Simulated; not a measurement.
# Angle-resolved view of the (100) face of CsCl-type RuSi (slab Ru6Si5), part 2 of 5

Aim: the bands that angle-resolved photoemission would see on the (100) face of CsCl-type RuSi (slab Ru6Si5), and the vacuum level.

DFT, PBEsol, plane-wave PAW, default files, scalar-relativistic.

So far, work function, upper face (eV): step 2 (relaxing the atoms) 4.52.

### Step 3. Layer-resolved bands, DOS and potential (continued)

A(k,E), total over k along the path and E. Zero: Fermi level.

Values in eV⁻¹, 12 rows by 16 columns, each cell a mean:
```
3.9 3.0 3.2 2.5 1.6 1.6 1.8 1.9 2.5 1.6 1.2 1.6 2.8 4.9 4.4 4.0
7.5 4.0 1.7 1.6 1.7 1.4 1.9 1.6 2.0 4.1 5.1 4.7 4.7 5.0 4.9 7.5
4.2 5.5 1.9 0.4 1.2 3.4 3.9 4.1 3.6 2.9 2.5 2.4 2.2 2.5 4.4 4.1
3.3 5.2 5.2 2.5 4.0 7.5 8.9 7.7 4.6 2.7 2.1 2.9 4.0 4.7 4.6 3.3
3.6 5.3 8.0 7.7 6.2 4.3 3.2 3.9 5.9 6.0 5.8 5.1 5.8 5.5 5.5 3.6
3.5 2.8 4.8 8.2 7.8 4.7 3.7 4.1 5.6 7.5 6.8 6.4 4.7 4.6 2.9 3.5
1.3 2.1 2.5 3.3 3.5 4.1 4.6 4.6 4.5 5.3 6.9 6.8 5.5 3.0 2.0 1.3
2.1 1.2 1.7 3.2 4.7 5.0 4.2 4.5 4.3 3.7 4.1 5.0 4.2 2.6 1.6 2.1
3.5 3.5 4.4 6.0 5.2 4.3 4.3 4.3 4.4 2.8 2.2 1.7 2.6 2.6 2.7 3.4
4.1 5.1 5.2 2.9 1.5 1.3 1.4 1.3 1.9 3.5 1.6 1.3 2.2 4.3 5.3 4.1
4.5 3.2 1.3 0.6 1.1 1.0 1.1 1.1 1.1 1.3 1.7 1.3 1.6 2.8 3.5 4.5
2.0 1.6 0.2 0.1 0.3 1.0 1.0 1.0 0.5 0.2 1.3 1.4 1.5 0.6 1.6 2.0
```
Columns: k along the path (Å⁻¹) from 0 to 3.68; rows upwards: E (eV) from -7.7 to 2.34.

A(k,E), top over k along the path and E. Zero: Fermi level.

Ten even steps from '0' (0.02 eV⁻¹) to '9' (2.90 eV⁻¹), each cell a mean:
```
31212110000000000010000000001373223
54210112000000000001111111223422235
34410001310000000000112222222311353
23431000033100100013443332114111522
22363000002555554453212221140013322
22238200001587779854332223621125322
11222931137656664344211113324362211
33233497684211112333544554222433333
11123468732222222234677663333532111
11111124543222222223332224223211111
11111122344321112233334455443111111
00001111112221112221124444521110000
01110000101234443222321111242001110
00000013334321112232110001113200000
11011443343344444321000000001321111
11125322211001111112111110000122111
23452221100000000011321000010123432
34422100000000000000111111112344443
43210000000000000000001000011111234
11100000000000000000000111100000111
00000000000000000000000000000000000
00110000000000000000000000000001100
```
Columns: k along the path (Å⁻¹) from 0 to 3.68; rows upwards: E (eV) from -7.7 to 2.34.

A(k,E), middle over k along the path and E. Zero: Fermi level.

Values in eV⁻¹, 12 rows by 16 columns, each cell a mean:
```
0.80 0.72 0.95 0.85 0.69 0.54 0.48 0.59 0.65 0.27 0.19 0.24 0.53 0.79 0.99 0.91
2.27 1.06 0.56 0.27 0.21 0.61 0.86 0.75 0.94 1.40 1.59 1.58 1.61 1.66 1.78 2.30
1.24 1.10 0.37 0.09 0.10 0.20 0.38 0.28 0.23 0.31 0.33 0.32 0.25 0.83 0.89 1.20
0.73 1.40 0.65 0.31 0.39 1.33 2.17 1.74 0.69 0.50 0.56 0.54 0.69 0.92 1.04 0.73
0.89 1.64 1.96 0.99 1.40 1.72 1.12 1.42 1.73 1.02 0.63 0.79 1.65 1.27 1.67 0.90
1.19 0.96 1.93 2.70 2.41 1.26 0.87 0.99 1.61 2.14 1.71 1.60 1.13 1.56 1.01 1.18
0.24 0.56 0.86 1.48 1.29 1.09 1.25 1.30 1.45 1.85 2.33 1.92 1.31 0.98 0.54 0.24
0.62 0.36 0.31 0.43 0.70 1.02 0.87 0.92 1.01 1.24 1.73 2.25 1.44 0.56 0.44 0.62
0.75 0.53 0.75 1.72 2.10 1.83 1.78 1.79 1.52 0.61 0.60 0.53 1.06 0.50 0.43 0.74
0.80 1.16 1.73 1.20 0.43 0.40 0.49 0.44 0.62 1.11 0.44 0.30 0.59 1.18 1.07 0.80
1.06 1.12 0.58 0.24 0.45 0.25 0.27 0.26 0.43 0.56 0.46 0.34 0.40 0.98 1.22 1.06
0.77 0.44 0.08 0.05 0.11 0.40 0.38 0.41 0.20 0.07 0.45 0.26 0.48 0.24 0.44 0.77
```
Columns: k along the path (Å⁻¹) from 0 to 3.68; rows upwards: E (eV) from -7.7 to 2.34.

Peaks of A(k,E) at the labelled points: for each region the eleven nearest the zero at most, each over 6 % of that point's highest, and the highest may be left out; weight and spread sum the levels within three half widths or 0.3 eV, so near peaks share levels. Peaks of the spectral function, the first 40 of 90 rows:

```
point  weight on  E (eV)  A (1/eV)  weight near the peak  rms spread of levels (eV)
    M      total   -3.46     2.578                     1                          0
    M      total   -1.94     5.499                     3                      0.109
    M      total   -1.08     6.495                     4                      0.201
    M      total   -0.64     3.397                     3                      0.198
    M      total   -0.06     5.335                     3                      0.157
    M      total    0.26      3.82                     3                      0.157
    M      total    1.06     12.28                     8                      0.112
    M      total    1.76     5.994                     4                      0.157
    M      total    2.06     5.715                     4                      0.157
    M        top   -3.46     0.436                 0.172                          0
    M        top   -2.38     0.692                 0.325                      0.094
    M        top   -1.94     0.626                 0.277                      0.098
    M        top   -1.08     1.369                 0.826                      0.191
    M        top   -0.64     0.613                 0.567                      0.192
    M        top   -0.06     1.143                 0.698                      0.161
    M        top    0.26     0.846                 0.698                      0.161
    M        top    1.04     1.581                 0.826                      0.086
    M        top    1.76     2.368                 1.348                      0.138
    M     middle    -5.1     0.714                 0.245                          0
    M     middle   -4.42     1.564                 1.014                      0.129
    M     middle   -4.22     1.302                 1.014                      0.129
    M     middle   -1.94      2.02                 1.161                       0.11
    M     middle    -1.1     1.247                 0.558                       0.05
    M     middle   -0.64     0.633                 0.489                      0.197
    M     middle   -0.06     1.345                 0.634                      0.132
    M     middle    0.92     5.301                 2.927                      0.085
    M     middle    2.06     1.732                 0.742                      0.001
    Γ      total    -3.4     5.504                     4                      0.185
    Γ      total   -3.04     5.702                     6                      0.328
    Γ      total    -2.6     5.371                     4                      0.216
    Γ      total      -2     5.142                     2                          0
    Γ      total   -1.38     5.213                     2                          0
    Γ      total   -0.34     14.74                    10                      0.133
    Γ      total     0.3     5.437                     2                          0
    Γ      total    1.22     2.937                     2                      0.164
    Γ      total    1.54     2.888                     2                      0.164
    Γ      total     2.2     2.533                     1                          0
    Γ        top   -6.38     0.335                 0.144                          0
    Γ        top   -5.34      0.34                 0.155                      0.152
    Γ        top    -4.3     1.766                 0.885                      0.092
```

The DOS has structure finer than the step of the table below, so its rows give means over 0.5 eV, whole bins alone (the curve runs from -14.6 to 2.08 eV). Peaks (eV: height): total -3.02: 10.0, -2.42: 15.5, -1.52: 15.6, 1.48: 9.09; Ru 4d -4.12: 6.12, -3.02: 8.58, -2.42: 13.0, -1.52: 13.6; Si 3p -5.72: 3.92, -5.12: 3.41, -4.33: 2.40, 1.48: 2.22; Si 3s -9.22: 3.15, 0.78: 0.552, 1.98: 0.746; Ru 5s -10.43: 0.505, -5.62: 0.517, -2.42: 0.573, 0.88: 0.523.

* holds the states left over by the projection beside any projected weight of its own. DOS against E, zero at the Fermi level; means over each step; values in states/eV/cell:

```
E (eV)   total    Ru 4d    Si 3p   Si 3s   Ru 5s   Ru 5p*
 -13.5       0        0        0       0  1.7e-6        0
 -13.0  0.0541   3.8e-5  0.00157  0.0196  0.0327   1.6e-4
 -12.5   0.330   8.8e-4   0.0184   0.123   0.186  0.00174
 -12.0   0.604  0.00460   0.0549   0.235   0.304  0.00540
 -11.5   0.927   0.0160    0.119   0.383   0.397   0.0119
 -11.0    1.22   0.0426    0.194   0.536   0.432   0.0193
 -10.5    1.64   0.0999    0.286   0.773   0.452   0.0298
 -10.0    2.09    0.223    0.375    1.05   0.402   0.0418
  -9.5    4.06    0.827    0.563    2.21   0.381   0.0803
  -9.0    4.81     1.55    0.567    2.43   0.176   0.0773
  -8.5    2.50    0.957    0.355    1.12  0.0423   0.0325
  -8.0    1.28    0.552    0.275   0.408  0.0344   0.0102
  -7.5   0.965    0.360    0.360   0.149  0.0885  0.00655
  -7.0    1.36    0.425    0.645   0.117   0.159   0.0154
  -6.5    2.77     1.13     1.29  0.0992   0.222   0.0315
  -6.0    5.90     2.66     2.60   0.223   0.336   0.0774
  -5.5    7.09     3.46     3.01   0.176   0.345    0.101
  -5.0    8.09     4.65     2.89   0.147   0.251    0.143
  -4.5    7.15     4.73     2.14  0.0660  0.0699    0.143
  -4.0    7.18     5.15     1.69  0.0738   0.130    0.128
  -3.5    6.06     4.73     1.03  0.0486   0.159   0.0943
  -3.0    8.85     7.55    0.966  0.0398   0.165    0.131
  -2.5    12.4     10.3     1.38  0.0769   0.396    0.195
  -2.0    11.6     9.85     1.17   0.122   0.281    0.223
  -1.5    14.0     12.1    0.944   0.189   0.425    0.374
  -1.0    10.6     9.14    0.782   0.137   0.276    0.288
  -0.5    8.81     7.24    0.797   0.296   0.231    0.251
   0.0    5.56     4.41    0.478   0.179   0.270    0.231
   0.5    3.12     1.76    0.511   0.361   0.340    0.150
   1.0    6.17     4.25    0.993   0.322   0.450    0.161
   1.5    7.98     4.96     1.92   0.500   0.393    0.211
```

Sums over each group's atoms; a table of it gives point samples, which can step over narrow peaks. Table of DOS of the group by E, zero at the Fermi level; 7 of 12 lines; values in states/eV:

```
E (eV)  other layers: Ru 4d  layer 1: Ru 4d  layer 3: Ru 4d  other layers: Si 3p  other layers: Si 3s  layer 2: Si 3p  middle: Si 3p
   -14                    0               0               0                    0                    0               0              0
   -13                    0               0               0               3.6e-4              0.00425          9.6e-5         4.9e-5
   -12              0.00268          3.4e-4          5.4e-4               0.0231                0.150         0.00572         0.0177
   -11               0.0308         0.00471         0.00451                0.121                0.306          0.0255         0.0384
   -10                0.148          0.0170          0.0329                0.209                0.559          0.0503         0.0882
    -9                 1.08           0.111           0.316                0.322                 1.45           0.107          0.101
    -8                0.350          0.0691           0.123                0.172                0.208          0.0453         0.0587
    -7                0.290          0.0143          0.0603                0.361               0.0644          0.0521          0.179
    -6                 1.93           0.145           0.441                 1.46                0.134           0.300          0.741
    -5                 3.26           0.504           0.802                 1.75               0.0965           0.705          0.412
    -4                 3.53           0.846           0.958                0.994               0.0480           0.404          0.334
    -3                 5.98           0.680            1.60                0.620               0.0239           0.202          0.197
    -2                 6.24            1.25            1.68                0.653               0.0526           0.247          0.223
    -1                 5.77            2.42            1.34                0.471               0.0545           0.127          0.160
     0                 2.60            1.40           0.559                0.280                0.136           0.153         0.0650
     1                 3.04           0.932           0.527                0.503                0.131           0.228          0.196
     2                 1.90           0.393           0.631                 1.17                0.358           0.346          0.380
```

This run's widths, added to any smearing of the DOS itself: Gaussian 0.1 eV, Lorentzian 0.2 eV. Table of intensity by binding energy, zero at the Fermi level; values in % of the maximum within 13 eV:

```
binding energy (eV)  21.2 eV  40.8 eV  1253.6 eV  1486.7 eV  8047.8 eV
                 -1     1.84     1.93       1.83       1.83       1.86
                  0     27.0     30.2       26.5       26.5       27.4
                  1     78.4     83.2       77.2       77.2       76.4
                  2     80.2     76.0       81.1       81.2       80.4
                  3     62.9     55.6       64.4       64.4       63.1
                  4     44.1     42.4       44.8       44.8       44.2
                  5     37.7     34.1       39.6       39.6       41.7
                  6     21.8     18.7       24.1       24.2       29.0
                  7     4.93     4.18       5.88       5.94       9.17
                  8     5.45     5.21       6.96       7.09       11.6
                  9     12.3     11.2       19.2       19.9       41.7
                 10     2.81     2.73       6.52       6.94       22.0
                 11    0.854    0.957       3.08       3.34       14.2
                 12        -    0.385       1.46       1.61       8.02
                 13        -    0.171      0.349      0.372       1.37
                 14        -    0.120      0.168      0.172      0.358
```

Maxima picked by a test of local sharpness, so broad peaks and shoulders can be missing; peaks within 0.45 eV of a curve's cut are left out. Valence peaks, by row:

```
photon energy (eV)  binding energy (eV)  height (% of the maximum within 13 eV)  main shell  its share (%)
              21.2                  9.1                                   12.86       Ru 4d          93.12
              21.2                 5.65                                   30.34       Ru 4d          96.34
              21.2                  4.8                                   40.19       Ru 4d          97.89
              21.2                 4.15                                   47.02       Ru 4d          98.56
              21.2                 2.95                                   63.85       Ru 4d           99.4
              21.2                 2.35                                   91.97       Ru 4d          99.41
              21.2                 1.55                                     100       Ru 4d          99.56
              40.8                  9.1                                   11.46       Ru 4d          87.57
              40.8                 5.65                                   27.33       Ru 4d          95.15
              40.8                  4.8                                   35.75       Ru 4d           97.2
              40.8                 4.15                                   45.08       Ru 4d          98.25
              40.8                 2.35                                   87.43       Ru 4d           99.3
              40.8                 1.55                                     100       Ru 4d          99.51
              1254                 9.15                                   20.86       Ru 4d          58.64
              1254                 5.65                                   32.68       Ru 4d          90.41
              1254                  4.8                                   41.96       Ru 4d          94.95
              1254                 4.15                                    47.8       Ru 4d          96.51
              1254                 2.95                                   65.36       Ru 4d          98.31
              1254                 2.35                                      93       Ru 4d          98.05
              1254                 1.55                                     100       Ru 4d          98.17
              1487                 9.15                                   21.68       Ru 4d          56.47
              1487                 5.65                                   32.74       Ru 4d          90.26
              1487                  4.8                                   41.97       Ru 4d          94.95
              1487                 4.15                                   47.76       Ru 4d          96.52
              1487                 2.95                                   65.42       Ru 4d          98.25
              1487                 2.35                                   93.04       Ru 4d          97.94
              1487                 1.55                                     100       Ru 4d          98.03
              8048                  9.2                                   47.81       Si 3s           67.3
              8048                  5.7                                   37.92       Ru 4d          72.02
              8048                 4.85                                   42.65       Ru 4d          86.01
              8048                 4.15                                   46.74       Ru 4d          91.04
              8048                 2.95                                   63.97       Ru 4d           93.2
              8048                 2.35                                   93.09       Ru 4d          90.41
              8048                 1.55                                     100       Ru 4d          90.23
```

The planar mean, electrostatic potential oscillates, so the rows of the table below give means over windows of 1 Å about each position, cut where the curve ends. Its maxima inside the range that stand out by 2 % of the span (Å: eV): 7.5: -12.4, 8.6: -6.66, 10.3: -9.96, 11.5: -8.84, 13.2: -9.00, 14.4: -9.00, 16.1: -8.84, 17.2: -9.96, 19.0: -6.66, 20.1: -12.4. Its minima: 6.8: -20.7, 7.9: -13.1, 9.5: -21.1, 10.9: -13.1, 12.4: -21.3, 13.8: -13.2, 15.2: -21.3, 16.7: -13.1, 18.1: -21.1, 19.7: -13.1, 20.8: -20.7.

From the Fermi level. Table of planar mean, electrostatic potential by z; means over each step:

z (Å), planar mean, electrostatic potential (eV) and a bar from the least value:
```
        0        4.5 ##############################
        1        4.5 ##############################
        2        4.5 ##############################
        3        4.5 ##############################
        4        4.4 ##############################
        5        3.7 #############################
        6       -6.2 ################
        7      -17.1 #
        8      -11.5 ########
        9      -13.3 ######
       10      -14.4 #####
       11      -11.6 ########
       12      -16.1 ##
       13      -12.5 #######
       14      -11.5 #########
       15      -17.0 #
       16      -11.9 ########
       17      -11.7 ########
       18      -17.8 
       19       -9.6 ###########
       20      -13.3 ######
       21      -16.7 #
       22        0.6 #########################
       23        4.2 ##############################
       24        4.5 ##############################
       25        4.5 ##############################
       26        4.5 ##############################
       27        4.5 ##############################
```

The run (SCF, states at listed k-points and DOS, PBEsol, Si5Ru6, 11 atoms, k-mesh 12×12×1, cutoff 420 eV) took 18 s on 4 threads of Arm Neoverse V1, shared host.

(Continued in part 3 of 5.)

[Logs are printed without paths, hosts, clocks, repeated set-up lines and the standing remarks that a program may print on its own settings, such as how far it seeks lower states.]

[Hosts, paths, dates, database ids (printed as entryN), source tags and the programs' standing remarks are cut or masked in the printed files.]

[Maps of the electrostatic potential energy from the program leave out the sawtooth potential of an applied field or a dipole correction, so their vacuum need not be flat; work functions include it.]
